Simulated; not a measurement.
# H_O (+2) in a 80-atom cell of Ga2O3 (R-3c), part 2 of 2

One charge state (+2) of a hydrogen on a lattice site in Ga2O3 (R-3c), run in a cell of 80 host atoms with 1 O taken out and 1 H put in.

Plane-wave PAW DFT, PBEsol; relaxation and single points of a defect supercell at fixed charge in a uniform background.

So far: The starting structure; Geometry, PBEsol.

### Step 3. Levels and charges at this geometry

Level of this step: plane-wave PAW DFT, PBEsol; single point of a charged defect supercell on the structure relaxed with PBEsol; PAW set soft_1.

Defect states can disperse in a cell of this size, so the energy is taken again at a 2×2×2 shifted mesh, on the relaxed structure. This run also reports how far each state near the gap is spread, and the spin density at the nuclei.

The sampling is now a 2×2×2 shifted mesh.

File qp2_M1.point/input.yaml:

```yaml
crystal:
  checkpoint: "../qp2_M1.relax.run"
  host: checkpoint
total_charge: 2
basis:
  ecutwfc: 420
  xc_grid: 2
hamiltonian:
  xc: pbesol
  pseudopotentials: { kind: paw, paw: { folder: soft_1 }, xc_functional: pbe }
kpoints:
  mp_grid: { grid: [2, 2, 2], shift: [0.5, 0.5, 0.5] }
magnetization:
  spin_polarized: true
  initial_magnetization: 1
  spin_locking: { lock_magnetization: hard }
scf:
  occupations: { method: fermi_dirac, width: 0.01 }
  max_iter: 100
output:
  forces: true
  eigenvalues: true
  charged_corrections:
    epsilon: [4.48, 4.48, 4.34]
    static_epsilon: [13.08, 13.08, 18.82]
    defect_position: [0.625, 0.276392, 0.473608]
  eigenstates: { localisation: true }
  populations: true
  efg: {}
  band_densities: [{ bands: [v1, v1] }, { bands: [c1, c1] }]
  write_density: true
  write_potential: true
  volumetric_format: npy
checkpoint:
  read: "../qp2_M1.relax.run"
  write: "../qp2_M1.point.run"
  compress: false
  write_wavefunctions: false
  write_every: 100000
```

On the command line:

```sh
$ dft run input.yaml --threads 4 --pin off --max-ram 15073MiB --backend cpu --events-out ev --progress --plain --runs-dir out
```

Numbers of over 12 decimals in the logs are rounded to 6 here.

Output:

```text
[...]
crystal.checkpoint: the structure is that of <dir>, a `relax` run, at its step 7: its result, under pbesol at a charge of 2 e; 80 atoms read, 0 with a starting moment; crystal.structure_sha256 for this input is
[...]
Crystal: 80 atoms, lattice volume = 776.784 Å³
Basis set: ecut = 420 eV, 15215 PW (Γ), exchange–correlation on 144×144×144 points (8 copies of the dense FFT grid, shifted against one another)
Bands: 429, of which v1, the nominal top of the filled ones, is band 349 counted from 1 (348 counted from 0)
Symmetry: 1 space group operations
[...]
k-points: 4 of 8 (time reversal used)
[...]
Stability of the state it starts from, as read at its close in the collinear treatment: not read negative (Ritz values of 1 − χ₀K, real part plus size of imaginary part, from 0.99 to 1.2, by its mixing steps under no symmetry); [...]
Starting moments: Σ|m| = 1 μB on 80 of 80 sites; this step starts from the density that it was given
[...]
iter 1 solved again at ethr=5.88e-6 eV; its pass at ethr=3.10e-3 eV (dr2=4.10e-2 eV) is discarded
[...]
SCF iter  10: F=-146207.823646 eV  HF=-146207.823646 eV  |F-HF|=7.28e-9  |Δ(HF+E_count)|=   3.43e-9  Δρ=7.10e-7 (↑7.10e-7 ↓7.04e-7)  dr2=1.31e-8  dr2_m=5.41e-10  M=1.000 μB ∫|m|=1.107 μB  ethr=1.43e-11  ⟨swp⟩=6.2  Hψ=17367  notcnv=0
SCF 1 converged in 10 iterations: F = -146207.823646 eV  dr2 = 1.31e-8
[...]
SCF converged after 10 iterations
[...]
Magnetization: 1.0000 μB (349.0000 up, 348.0000 down)
Absolute magnetization: 1.1074 μB (∫|ρ↑−ρ↓|, with the PAW one-centre terms)
[...]
Per-site moments (μB) at R_I (Å): [(0.00343329, 0.778962), (0.000154676, 0.789221), (0.000266994, 0.794782), [... 77 left out ...]
Free energy (F): -146207.823646 eV
[...]
Internal energy: -146207.816830 eV  (E = F + TS)
E sigma→0 (E₀):  -146207.820238 eV
Entropy (-TS):   -0.006816 eV (-0.085 meV/atom)
Fermi energy:    8.767723 (↑ 10.423541, ↓ 8.767723) eV
[...]
--- Forces (eV/Å), atoms counted from 1 ---
  atom   1  Ga    -0.03905938    -0.09155197    -0.02344732
  atom   2  Ga     0.03872049    -0.01323604    -0.00748314
  [... 12 atoms left out ...]
  atom  15  O     -0.02451784     0.06774795    -0.00076037
  [... 3 atoms left out ...]
  atom  19  O      0.02021928    -0.01342162     0.00140109
  [... 22 atoms left out ...]
  atom  42  Ga     0.09674553    -0.01711814     0.02213928
  [... 3 atoms left out ...]
  atom  46  O      0.01054538    -0.01387237     0.00781734
  [... 1 atom left out ...]
  atom  48  H     -0.01524101     0.02976150     0.00150776
  [... 4 atoms left out ...]
  atom  53  Ga    -0.01054134    -0.00827461    -0.02379395
  atom  54  Ga     0.01308660     0.00050174     0.02215581
  atom  55  O     -0.04772606     0.05609011     0.00003805
  [... 24 atoms left out ...]
  atom  80  O      0.00314891    -0.02447252    -0.00032370
  max |Σ_I F_I| component: 3.67e-5 eV/Å
--- PAW observables at the nuclei: V_zz in 10²¹ V/m², potentials from the cell's mean, atoms counted from 1 ---
  atom   1  Ga V_zz =    +4.970027   η = 0.5635   by run symmetry: allowed
            electrostatic potential = -4134.260673 V   contact ρ = 191124.137435 e/Å³   contact ρ_s (e/Å³): all electrons -0.378746, valence -0.369472
  [... 26 lines on atoms farther from the defect left out ...]
  atom  15  O  V_zz =    -5.735506   η = 0.6065   by run symmetry: allowed
[...]
atom  19  O  V_zz =    -5.133593   η = 0.2377   by run symmetry: allowed
[...]
atom  42  Ga V_zz =    +5.010353   η = 0.5582   by run symmetry: allowed
[...]
atom  46  O  V_zz =    -5.296480   η = 0.7242   by run symmetry: allowed
[...]
atom  48  H  V_zz =    +0.530495   η = 0.5057   by run symmetry: allowed
[...]
atom  53  Ga V_zz =    +5.795909   η = 0.2078   by run symmetry: allowed
[...]
atom  54  Ga V_zz =    +5.816312   η = 0.2083   by run symmetry: allowed
[...]
atom  55  O  V_zz =    -5.737896   η = 0.6061   by run symmetry: allowed
[...]
atom  80  O  V_zz =    -5.125607   η = 0.2366   by run symmetry: allowed
[...]
F Makov-Payne    = n/a  (the rows are of the electrons' constant alone; dft place-levels tells what screens the charge)
[...]
--- Band table (eV; the first three rows and the last of 8) ---
[...]
[... further k-points left out ...]
--- Löwdin populations: 80 sites ---
  site symbol       q [e]    m [muB]
     0     Ga     12.0421    -0.0023
     1     Ga     11.9580    -0.0021
  [... 12 atoms left out ...]
    14      O      6.6156     0.0304
  [... 3 atoms left out ...]
    18      O      6.6223     0.0099
  [... 22 atoms left out ...]
    41     Ga     12.0415    -0.0023
  [... 3 atoms left out ...]
    45      O      6.6271     0.0203
  [... 1 atom left out ...]
    47      H      1.0781     0.1252
  [... 4 atoms left out ...]
    52     Ga     11.9743    -0.0017
    53     Ga     11.9743    -0.0017
    54      O      6.6157     0.0300
  [... 24 atoms left out ...]
    79      O      6.6222     0.0099
  spilling = 0.002386 (of n_electrons = 697.000000)
--- Band densities, each state counted as filled ---
  window                                       electrons  max residual (eV)  cut levels
  bands: [v1, v1]                    1.000000 + 1.000000             2.3e-7           0
  bands: [c1, c1]                    1.000000 + 1.000000             1.2e-4           0
```

Wall time 6.3 min (4 threads of Arm Neoverse V1, shared host); peak memory 6.3 GiB.

Under PBEsol at a 2×2×2 shifted mesh the largest force component on this structure is 0.10 eV/Å, so it isn't at rest in these settings.

States next to the filling edge at the first k-point, on the run's own zero (eigenstates.tsv). The participation number counts the atoms that a state is spread over, of 80; bands count from 0.

```
spin  band  energy (eV)  occupation  participation  largest share on  share
down   343        8.639        1.00           39.7                O8   0.05
down   344        8.644        1.00           41.5                O6   0.04
down   345        8.663        1.00           37.6               O67   0.05
down   346        8.668        1.00           33.8               O65   0.06
down   347        8.682        1.00           40.4               O10   0.04
down   348        8.767        0.52           32.2               H48   0.09
down   349       12.134        0.00           78.3               H48   0.02
down   350       13.448        0.00           16.5               H48   0.13
down   351       13.918        0.00           57.9               H48   0.06
down   352       14.209        0.00           22.4               H48   0.10
down   353       14.773        0.00           34.5              Ga53   0.08
  up   343        8.603        1.00           35.5               O70   0.06
  up   344        8.608        1.00           31.7                O8   0.08
  up   345        8.626        1.00           32.6               O67   0.06
  up   346        8.636        1.00           32.1               O65   0.07
  up   347        8.650        1.00           37.0               O38   0.05
  up   348        8.690        1.00           34.8               O20   0.06
  up   349       12.110        0.00           78.4               H48   0.02
  up   350       13.406        0.00           15.5               H48   0.14
  up   351       13.890        0.00           60.0               H48   0.05
  up   352       14.178        0.00           22.1               H48   0.11
  up   353       14.755        0.00           34.0              Ga53   0.08
```

Valence electrons by atom (Löwdin), nearest atoms first, with the excess over far atoms of the same element, which can also hold differences between inequivalent host sites (the log counts sites from 0):

```csv
atom,distance from the centre (Å),electrons,excess
H48,0.29,1.078,-
Ga1,2.02,12.042,0.083
Ga42,2.02,12.041,0.083
Ga53,2.22,11.974,0.015
Ga54,2.22,11.974,0.015
O80,2.55,6.622,-0.004
O19,2.55,6.622,-0.004
O15,2.67,6.616,-0.011
```

The largest moments in the atoms' spheres: H48 0.10, O47 0.03, O66 0.03, O50 0.03, O29 0.03, O20 0.03 μB.

Contact couplings A = (2/3) μ0 ge μB gN μN ρs / (2S h), for each element's most abundant magnetic isotope:

```
atom  isotope  distance from the centre (Å)  contact spin density (e/Å³)  A (MHz)
 H48       1H                          0.29                        0.353    233.6
 Ga1     69Ga                          2.02                       -0.379    -60.4
Ga42     69Ga                          2.02                       -0.376    -59.9
Ga64     69Ga                          3.78                       -0.130    -20.7
Ga63     69Ga                          3.77                       -0.130    -20.7
Ga34     69Ga                          4.68                       -0.113    -18.1
 Ga3     69Ga                          4.67                       -0.113    -18.0
Ga51     69Ga                          4.60                       -0.112    -17.9
Ga22     69Ga                          4.61                       -0.112    -17.9
Ga44     69Ga                          3.51                       -0.109    -17.4
```

Spin density in the ac plane at fractional y = 0.276, through the centre, with atoms of Ga and O and H within 0.45 Å of it.

Values in units of 1e-2 e/Å³, 13 rows by 16 columns, each cell a mean:
```
 0.0  0.6  1.5  0.1  0.0  0.1  0.2  0.0  0.0  0.9  2.6  0.1  0.0  0.1  0.2  0.0
 0.0  0.0  0.1  0.0  0.0  0.0  0.0  0.0  0.0  0.1  0.4  0.2  0.0  0.0  0.0  0.0
 0.0  0.0  0.0  0.0  0.0  0.0  0.0  0.0  0.0  0.0  0.0  0.0  0.0  0.0  0.0  0.0
 0.0  0.0  0.0  0.0  0.0  0.0  0.0  0.0  0.0  0.0  0.0  0.0  0.0  0.0  0.0  0.0
 0.0  0.0  0.0  0.0  0.0  0.0  0.0  0.0  0.0  0.0  0.0  0.0  0.0  0.0  0.0  0.0
 0.0  0.1  0.0  0.0  0.0  0.7  0.4  0.0  0.4  0.8  0.3  0.0  0.1  0.7  0.3  0.0
 0.0  0.4  0.6  0.0  0.0  0.4  1.0  0.0  0.6  4.5  5.5  0.8  0.0  0.7  0.5  0.1
 0.0  0.1  0.4  0.0  0.0  0.0  0.1  0.0  0.0  1.6  5.9  2.5  0.1  0.0  0.1  0.0
 0.0  0.0  0.0  0.0  0.0  0.0  0.0  0.0  0.1  0.0  0.3  0.5  0.0  0.1  0.0  0.0
 0.0  0.1  0.0  0.0  0.0  0.0  0.0  0.0  0.0  0.1  0.0  0.0 -0.1 -0.1  0.0  0.0
 0.0  0.0  0.0  0.0  0.0  0.0  0.0  0.0  0.0  0.0  0.0  0.0  0.0  0.0  0.0  0.0
 0.0  0.0  0.0  0.0  0.0  0.1  0.0  0.0  0.0  0.1  0.0  0.0  0.2  0.3  0.0  0.0
 0.0  0.5  0.5  0.0  0.0  0.3  0.1  0.0  0.1  1.6  1.1  0.0  0.1  1.2  0.6  0.0
```
Columns run along a (10.7 Å), rows up along c (10.7 Å). Atoms in or near the plane, at fractional coordinates: Ga at (0.32, 0.32), O at (0.38, 0.02), O at (0.12, 0.48), Ga at (0.32, 0.82), O at (0.38, 0.53), O at (0.13, 0.97), Ga at (0.83, 0.32), O at (0.88, 0.03), H at (0.62, 0.44), Ga at (0.82, 0.82), O at (0.87, 0.53), O at (0.62, 0.98).

Valence density in the ac plane at fractional y = 0.276, through the centre, with atoms of Ga and O and H within 0.45 Å of it. It is the smooth field of the valence electrons, not physical close to the nuclei.

Ten steps, logarithmic in the rise over the least value, from '0' (0.04 × 1e0 e/Å³) to '9' (9.85 × 1e0 e/Å³), each cell a mean:
```
246997422356642246997422356642
124687533334432124687533344432
111245445664321111244445764221
211011225897321211011225897421
333100012587522333100012587522
344320000234432344320000234422
234431000012222234431000012221
123432100000111123432100000111
112333211110000011233211100000
122333223332100000122223432100
245542223565311011111124665311
257874223577532112321123677532
246997422356642112443212466532
124687533334432111343223344432
111244445763221110122224664321
211111235897321211000123797422
333200012587422333100002477532
344320000244422344320000134432
234431000012221234431000012222
123432100000111123432100000111
112333211100000112333211110000
122233223332100122233223332100
245542224565311245542224565311
257874223577532257874223577532
```
Columns run along a (10.7 Å), rows up along c (10.7 Å). Atoms in or near the plane, at fractional coordinates: Ga at (0.32, 0.32), O at (0.38, 0.02), O at (0.12, 0.48), Ga at (0.32, 0.82), O at (0.38, 0.53), O at (0.13, 0.97), Ga at (0.83, 0.32), O at (0.88, 0.03), H at (0.62, 0.44), Ga at (0.82, 0.82), O at (0.87, 0.53), O at (0.62, 0.98).

Electrostatic potential energy in the ac plane at fractional y = 0.276, through the centre, with atoms of Ga and O and H within 0.45 Å of it. With pseudopotentials it is smooth inside the atoms' cores, unlike the true potential.

Ten even steps from '0' (-23 eV) to '9' (16 eV), each cell a mean:
```
882001788841378882001788842488
888300566677788888400566667888
999976767986799999987767986799
999999977999689999999977999679
889999987799768889999987799768
888899998767668888899998766668
887778999987778887778999987788
986567899999999987667899999999
987655789999999998656789999999
998766688899999998876788899999
985677788536899999888888436888
860017888500588888788888301688
882001788852378888437888742588
888410566677888888746876667888
999987767986799999988866886789
999999877998689999999976999679
889999986799768889999987699768
888899998766668888899999766668
887778999987788887778999988778
986567899999999986567899999999
997655789999999987655789999999
998765688999999998766688899999
986677788546888985677788436888
860017888501588860017888501588
```
Columns run along a (10.7 Å; values clipped at the 3rd and 97th percentile), rows up along c (10.7 Å). Atoms in or near the plane, at fractional coordinates: Ga at (0.32, 0.32), O at (0.38, 0.02), O at (0.12, 0.48), Ga at (0.32, 0.82), O at (0.38, 0.53), O at (0.13, 0.97), Ga at (0.83, 0.32), O at (0.88, 0.03), H at (0.62, 0.44), Ga at (0.82, 0.82), O at (0.87, 0.53), O at (0.62, 0.98).

### Step 4. Summary of results

```
charge                                                                 : +2
total moment                                                           : 1.00 μB, locked in the input
energy gained in the first finished relaxation of this state as set up : 1.74 eV, from the randomly displaced start
largest displacement from the ideal sites                              : 0.30 Å
neighbours of H48                                                      : Ga 1.89, Ga 1.89, Ga 2.45, Ga 2.45, O 2.67, O 2.67 Å
move of H48 off its site                                               : 0.30 Å
states at the filling edge                                             : filled in part
largest moment in an atom's sphere                                     : 0.10 μB on H48
```

What this shows: At charge +2 the cell relaxes by 1.74 eV from its start (a figure that depends in part on that start) in its first finished relaxation; after the last one (PBEsol) atoms stand up to 0.30 Å from the ideal sites. The energy fell by 1.742 eV from the randomly displaced start; against the sites as typed, H48 ends farthest off, by 0.30 Å, once the mean shift is taken out. Under PBEsol at a 2×2×2 shifted mesh, some levels at the filling edge are filled in part, under a smearing of 0.01 eV. Under PBEsol the spin or a carrier reads as spread out; as far as it is, those hyperfine couplings shrink as the cell grows and aren't those of a centre alone. What this leaves open: PBEsol makes the gap too small and tends to spread out bound carriers; force components of up to 0.10 eV/Å remain in a run at the final settings.

[Logs are printed without paths, hosts, clocks, repeated set-up lines and the standing remarks that a program may print on its own settings, such as how far it seeks lower states.]

[Hosts, paths, dates, database ids (printed as entryN), source tags and the programs' standing remarks are cut or masked in the printed files.]

[A defect's name tells the site on which it was built; relaxed atoms can leave that site.]

[For some hosts the program warned that the k-mesh of the response run may be too coarse for force constants and the static dielectric constant; such warnings are not shown here.]
